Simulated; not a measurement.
# What HfPbO3 (Pm-3m) distorts into, part 3 of 3

Aim: this structure of HfPbO3 (Pm-3m) is to be tested for unstable modes, and one is followed downhill.

DFT PBEsol, scalar-relativistic, plane waves, PAW; PAW set soft_1.

So far. Step 5 (Energy along the mode, all amplitudes (two of the runs …): The lowest of the steps tried is at 0.32 Å, 19.3 meV/atom below the parent; the bottom of the well need not coincide with a step. Step 7 (The new phase in its own primitive cell): The largest force component left is 0.96 meV/Å and the pressure is -0.001 GPa, within the tolerances set. The cell now holds 14.20 Å³/atom.

**8. Modes of the new phase, k-mesh 6×6×6**

A relaxed structure may still be a saddle point, so its zone-centre modes are computed. The response to a homogeneous field gives the Born charges and the dielectric tensor, and its change with displacement the Raman tensors.

input.yaml

```yaml
crystal:
  lattice:
    - [4.1044651508, 0.0, 0.0]
    - [0.0, 2.9122874443, 2.9703144085]
    - [0.0, -2.9122874443, 2.9703144085]
  atoms:
    - { symbol: Hf, position: [0.5, 0.4856427006, 0.4856427006] }
    - { symbol: Pb, position: [0.0, 0.0413577533, 0.0413577533] }
    - { symbol: O, position: [0.0, 0.4418043936, 0.4418043936] }
    - { symbol: O, position: [0.5, 0.9679320725, 0.4381246655] }
    - { symbol: O, position: [0.5, 0.4381246655, 0.9679320725] }
kpoints:
  mp_grid: { grid: [6, 6, 6] }
hamiltonian:
  xc: pbesol
  pseudopotentials: { kind: paw, paw: { folder: soft_1 }, xc_functional: pbe }
scf:
  occupations: { method: fixed }
output:
  eigenvalues: true
phonons:
  method: dfpt
  dielectric: true
  rigid_motions: translations
  raman: true
```

Run with:

```
$ dft run input.yaml --threads 4 --pin off --max-ram 10240MiB --backend cpu --events-out ev --progress --plain --runs-dir out
```

Numbers of over 12 decimals in the logs are rounded to 6 here.

What it wrote:

```text
[...]
Crystal: 5 atoms, lattice volume = 71.011 Å³
Basis set: ecut = 420 eV, 1361 PW (Γ), exchange–correlation on 60×60×60 points (8 copies of the dense FFT grid, shifted against one another)
Bands: 35, of which v1, the nominal top of the filled ones, is band 29 counted from 1 (28 counted from 0)
Symmetry: 4 space group operations
k-points: 112 of 216 (irreducible under 1 space group operation, time reversal used)
[...]
SCF iter   1: F=—  HF=-29046.876349 eV  |F-HF|=—  |Δ(HF+E_count)|=         —  Δρ=9.15e-2  dr2=8.91e0  ethr=3.10e-3  ⟨swp⟩=4.8  Hψ=12488  notcnv=0  defer=373
[...]
SCF iter  13: F=-29043.638280 eV  HF=-29043.638280 eV  |F-HF|=1.82e-11  |Δ(HF+E_count)|=  4.00e-11  Δρ=2.91e-7  dr2=9.12e-11  ethr=1.00e-12  ⟨swp⟩=12.8  Hψ=28580  notcnv=0
SCF 1 converged in 13 iterations: F = -29043.638280 eV  dr2 = 9.12e-11
[...]
NSCF: frozen V_eff on 2 k-points
[...]
Bands: 30, of which v1, the nominal top of the filled ones, is band 29 counted from 1 (28 counted from 0)
k-points: 150
[...]
Eigensolver: Dense (150 Hₖ)
SCF iter   1: F=—  HF=-29043.617045 eV  |F-HF|=—  |Δ(HF+E_count)|=         —  Δρ=3.41e-4  dr2=1.46e-5  ethr=1.00e-1
[...]
SCF iter   8: F=-29043.617044 eV  HF=-29043.617044 eV  |F-HF|=4.00e-11  |Δ(HF+E_count)|=  1.46e-11  Δρ=2.95e-7  dr2=5.69e-11  ethr=1.00e-12
SCF 1 converged in 8 iterations: F = -29043.617044 eV  dr2 = 5.69e-11
[...]
WARN: field response: ε∞ stands inside a basis, on 10×10×10 points; the force constants stand on the 6×6×6 k-mesh, whose period is 12.57 times the interband length at k = (-0.5000, 0.0000, 0.0000), direct gap 3.046 eV, under 14: take them and everything formed from them as unconverged, and compare with a denser kpoints.mp_grid
SCF converged after 13 iterations
Free energy (F): -29043.638280 eV
[...]
Internal energy: -29043.638280 eV  (E = F + TS)
E sigma→0 (E₀):  -29043.638280 eV
Fermi energy:    10.914207 eV
[...]
--- Band table (eV; the first three rows and the last of 112) ---
  k-point 0: bands = [... 25 lower, 9.6237, 9.7658, 9.8523, 10.2371, 14.8326, 15.2190, 15.3905, 16.4865, ... 2 higher]
  k-point 1: bands = [... 25 lower, 9.5008, 9.7403, 9.7711, 10.1163, 14.9868, 15.5530, 15.5598, 15.8713, ... 2 higher]
  k-point 2: bands = [... 25 lower, 9.2677, 9.7943, 9.9963, 10.2147, 14.3191, 15.0892, 16.1763, 16.2813, ... 2 higher]
  k-point 111: bands = [... 25 lower, 7.3307, 10.3581, 10.4759, 10.6826, 16.8702, 17.0331, 17.1118, 18.1150, ... 2 higher]
[...]
k mesh reduced under 1 symmetry operation, with k and −k counted as one. Each operation leaves every solved perturbation unchanged. A smaller set is not considered because the run solves the response to a homogeneous field
  ASR residual: 9.740e-5 → 0.000e0 eV/Å²; symmetrization residual: 2.989e-5 eV/Å²
  ASR residual per site (eV/Å²): 6.98e-5 9.74e-5 6.16e-5 5.17e-5 5.17e-5
[...]
ε∞ (high-frequency dielectric tensor):
        6.205001     0.000000    -0.000000
        0.000000     6.028799     0.000000
       -0.000000     0.000000     5.780661
[...]
Born effective charges Z* (e; rows j = field, columns β = displacement):
    site 0:
         5.46386    0.00000   -0.00000
         0.00000    5.76726    0.00000
         0.00000    0.00000    5.45062
    site 1:
         3.94422   -0.00000    0.00000
        -0.00000    3.28808    0.00000
        -0.00000    0.00000    3.17649
    site 2:
        -4.40420   -0.00000    0.00000
        -0.00000   -2.03702   -0.00000
         0.00000   -0.00000   -2.54394
    site 3:
        -2.50194    0.00000   -0.00000
         0.00000   -3.50916   -1.13535
        -0.00000   -1.16240   -3.04159
    site 4:
        -2.50194    0.00000    0.00000
         0.00000   -3.50916    1.13535
         0.00000    1.16240   -3.04159
  Z* charge neutrality: 2.307e-3 e pre-enforcement
[...]
optical modes at Γ without the LO–TO term, one row a degenerate level:
      ω (cm⁻¹)  modes    IR ((D/Å)²/amu)  static Raman (Å⁴/amu)  depolarisation
        -61.89      1            14.5844                 2.1446           0.750
         65.68      1             6.7354                 3.5276           0.750
        115.97      1             0.4400                31.8491           0.014
        172.80      1            19.4382                 4.3720           0.750
        177.69      1             9.9406                 3.3055           0.750
        196.16      1            13.7276                 1.1517           0.750
        199.67      1             0.0000                18.3927           0.750
        238.00      1            23.7978                81.5875           0.059
        287.06      1             7.0465                50.3002           0.139
        522.39      1            20.3151                 7.6119           0.750
        557.10      1            17.5923                39.7487           0.750
        565.05      1            13.5892                85.3687           0.241
  optical modes at Γ + LO–TO along q̂ = [1.0000, 0.0000, 0.0000]:
      ω (cm⁻¹)  modes    IR ((D/Å)²/amu)  static Raman (Å⁴/amu)  depolarisation
         65.68      1             6.7354                 3.5276           0.750
         92.50      1             0.3091                 0.1190           0.750
        115.97      1             0.4400                31.8491           0.014
        177.69      1             9.9406                 3.3055           0.750
        196.16      1            13.7276                 1.1517           0.750
        199.67      1             0.0000                18.3927           0.750
        238.00      1            23.7978                81.5875           0.059
        287.06      1             7.0465                50.3002           0.139
        360.12      1            12.9025                 1.5415           0.750
        522.39      1            20.3151                 7.6119           0.750
        565.05      1            13.5892                85.3687           0.241
        669.32      1            38.4032                25.1780           0.750
  optical modes at Γ + LO–TO along q̂ = [0.0000, 1.0000, 0.0000]:
      ω (cm⁻¹)  modes    IR ((D/Å)²/amu)  static Raman (Å⁴/amu)  depolarisation
        -61.89      1            14.5844                 2.1446           0.750
         99.28      1             0.1565                 2.2231           0.750
        115.97      1             0.4400                31.8491           0.014
        172.80      1            19.4382                 4.3720           0.750
        185.59      1             0.0196                 4.8264           0.750
        199.67      1             0.0000                18.3927           0.750
        238.00      1            23.7978                81.5875           0.059
        287.06      1             7.0465                50.3002           0.139
        348.09      1             8.7168                 1.9232           0.750
        557.10      1            17.5923                39.7487           0.750
        565.05      1            13.5892                85.3687           0.241
        659.15      1            41.8258                11.8249           0.750
  optical modes at Γ + LO–TO along q̂ = [0.0000, 0.0000, 1.0000]:
      ω (cm⁻¹)  modes    IR ((D/Å)²/amu)  static Raman (Å⁴/amu)  depolarisation
        -61.89      1            14.5844                 2.1446           0.750
         65.68      1             6.7354                 3.5276           0.750
        118.07      1             0.0201                21.2653           0.020
        172.80      1            19.4382                 4.3720           0.750
        177.69      1             9.9406                 3.3055           0.750
        196.16      1            13.7276                 1.1517           0.750
        199.67      1             0.0000                18.3927           0.750
        274.78      1             0.1721                21.4432           0.728
        415.83      1            11.3196                26.1623           0.073
        522.39      1            20.3151                 7.6119           0.750
        557.10      1            17.5923                39.7487           0.750
        665.27      1            33.3616                86.3159           0.170
```

It took 16 min on 4 threads of Arm Neoverse V1, shared host; peak memory 2.9 GiB; 62 min of CPU time.

This step gave:

```yaml
sum_rule_residual_before_enforcement: 9.74e-5 eV/Å²
miss_of_the_charge_sum_rule: 0.002307 e
estimated_error_of_the_dielectric_tensor: 0.01721
estimated_error_of_the_born_charges: 0.02787 e
point_group: mm2
highest_optical_mode_at_the_zone_centre_no_lo_to_term: 565.0 cm⁻¹
lowest_optical_zone_centre_mode: -61.89 cm⁻¹
mean_high_frequency_dielectric_constant: 6.005
largest_born_charge_third_of_the_trace: 5.561 e
top_of_the_zone_centre_spectrum_with_the_field: 669.3 cm⁻¹
```

Without the LO-TO term. Patterns of degenerate modes are one choice out of their space. The modes at Γ (shares of kinetic energy by element, %) (negative means imaginary):

```
mode  frequency (cm⁻¹)  symmetry  Hf %  Pb %  O %
   1             -61.9        B1    15    44   41
   2               0.0  acoustic    41    48   11
   3               0.0  acoustic    41    48   11
   4               0.0  acoustic    41    48   11
   5              65.7        B2    25    50   25
   6             116.0        A1    44    51    5
   7             172.8        B1    41     8   50
   8             177.7        B2    17     2   81
   9             196.2        B2    14     1   85
  10             199.7        A2     0     0  100
  11             238.0        A1    12     0   87
  12             287.1        A1     1     1   98
  13             522.4        B2     2     0   98
  14             557.1        B1     2     0   98
  15             565.0        A1     2     0   98
```

Displacements in mode 1 (-61.9 cm⁻¹), the largest set to 1:
```
Hf1 -0.28  0.00  0.00
Pb2  0.43  0.00  0.00
O3  -0.52  0.00  0.00
O4  -1.00  0.00  0.00
O5  -1.00  0.00  0.00
```

Displacements in mode 7 (172.8 cm⁻¹), the largest set to 1:
```
Hf1  0.39  0.00  0.00
Pb2 -0.16  0.00  0.00
O3  -0.21  0.00  0.00
O4  -1.00  0.00  0.00
O5  -1.00  0.00  0.00
```

Optical modes at the zone centre, without and with the macroscopic field of the longitudinal modes; each column is sorted by frequency, so a row need not hold one and the same mode. Modes with and without the field, by row:

```
rank among optical modes  no field (cm⁻¹)  q along (1, 0, 0) (cm⁻¹)  q along (0, 1, 0) (cm⁻¹)  q along (0, 0, 1) (cm⁻¹)
                       1            -61.9                      65.7                     -61.9                     -61.9
                       2             65.7                      92.5                      99.3                      65.7
                       3              116                       116                       116                     118.1
                       4            172.8                     177.7                     172.8                     172.8
                       5            177.7                     196.2                     185.6                     177.7
                       6            196.2                     199.7                     199.7                     196.2
                       7            199.7                       238                       238                     199.7
                       8              238                     287.1                     287.1                     274.8
                       9            287.1                     360.1                     348.1                     415.8
                      10            522.4                     522.4                     557.1                     522.4
                      11            557.1                       565                       565                     557.1
                      12              565                     669.3                     659.1                     665.3
```

Born charge (rows field, columns displacement) (e), principal values of the symmetric part by kind of site:

```
atom  atoms with these values    low  middle   high   mean
 Hf1                        1   5.45    5.46   5.77   5.56
 Pb2                        1   3.18    3.29   3.94   3.47
  O3                        1  -4.40   -2.54  -2.04  -3.00
  O4                        2  -4.45   -2.50  -2.10  -3.02
```

In full for Hf1:

```
5.46 0.00 0.00
0.00 5.77 0.00
0.00 0.00 5.45
```

High-frequency dielectric tensor:

```
6.21 0.00 0.00
0.00 6.03 0.00
0.00 0.00 5.78
```

Transverse modes; imaginary modes are left out. Infrared lines, with heights relative to the strongest:

```
position (cm⁻¹)  label  relative intensity
             66     B2                  28
            116     A1                 1.8
            173     B1                  82
            178     B2                  42
            196     B2                  58
            200     A2                 0.0
            238     A1                 100
            287     A1                  30
            522     B2                  85
            557     B1                  74
            565     A1                  57
```

Activity x (w_L - w)^4 (n + 1)/w, 532 nm, 300 K; imaginary modes are left out; modes without the macroscopic field alone. Lines of the Raman spectrum (strongest = 100):

```
position (cm⁻¹)  label  relative intensity
             66     B2                  31
            116     A1                 100
            173     B1                 6.9
            178     B2                 5.0
            196     B2                 1.5
            200     A2                  23
            238     A1                  76
            287     A1                  35
            522     B2                 2.3
            557     B1                  11
            565     A1                  23
```

Before it was imposed, the acoustic sum rule was missed by 9.7e-5 eV/Å² and the charge sum rule by 0.0023 e. Small misses are needed for a sound result but don't prove that mesh and cutoff are converged. The lowest optical mode is imaginary, 61.9i cm⁻¹, so the energy falls along it.

The log warns of the k mesh: “the force constants stand on the 6×6×6 k-mesh, whose period is 12.57 times the interband length at k = (-0.5000, 0.0000, 0.0000), direct gap 3.046 eV, under 14: take them and everything formed from them as unconverged”.

**9. The phases reached**

The phases reached along the modes that were followed are set side by side.

Energies are those of the first relaxation, on the mesh of the frozen mode; space group, volume and gap are those of the last relaxation. Phases, by row:

```
          mode frozen in  space group  energy from parent (meV/atom)  volume (Å³/atom)  gap on mesh (eV)  lowest zone-centre optical mode (cm⁻¹)  largest shift (Å)
                  parent        Pm-3m                              0             13.98              2.38                                       –                  –
q = (0, 0, 0), 119i cm⁻¹         P4mm                         -28.35             14.15             2.163                                   -55.5              0.364
q = (0, 0, 0), 119i cm⁻¹          R3m                          -37.5             14.25             2.976                                      72              0.418
q = (0, 0, 0), 119i cm⁻¹         Amm2                         -33.45              14.2              2.59                                   -61.9              0.394
```

**10. Summary of results**

| Quantity | Value |
| --- | --- |
| unstable mode of the parent | q = (0, 0, 0), 119i cm⁻¹ |
| depth at the lowest point sampled | 19.3 meV/atom |
| largest atomic shift at that point | 0.32 Å |
| space group reached (within 0.01 Å) | Amm2 |
| energy gained over the parent (first relaxation, on the mesh of the frozen mode) | 33.5 meV/atom |
| volume per atom, phase reached | 14.2 Å³ |
| gap on the k-mesh, phase reached | 2.59 eV |
| lowest optical zone-centre mode, phase reached | -61.9 cm⁻¹ |
| highest optical mode at the zone centre (no LO-TO term), phase reached | 565 cm⁻¹ |

**Reading.** Along this mode the structure falls into Amm2, 33.5 meV/atom below the parent. At the parent's cell the well is 19.34 meV/atom deep on the steps tried, with its lowest point at a shift of 0.32 Å. Relaxing atoms and cell changes the gain by +14.11 meV/atom against the lowest step (energies at zero smearing). The new phase still has an imaginary mode at the zone centre of its cell, so it is a saddle point on the way to a lower structure. Of the 3 patterns followed to their end from this parent, this one ends 4.05 meV/atom above the lowest, R3m. Each path keeps the symmetry of its pattern, so a lower phase may lie along a pattern not tried. With the field response the log warns that the k mesh is coarse for the force constants too, so the frequencies may not be converged. Spin-orbit coupling is left out, which can matter for the heavy elements here. The PAW files were made for PBE and serve the other functionals too.

[Logs are printed without paths, hosts, clocks, repeated set-up lines and the standing remarks that a program may print on its own settings, such as how far it seeks lower states.]

[Hosts, paths, dates, database ids (printed as entryN), source tags and the programs' standing remarks are cut or masked in the printed files.]
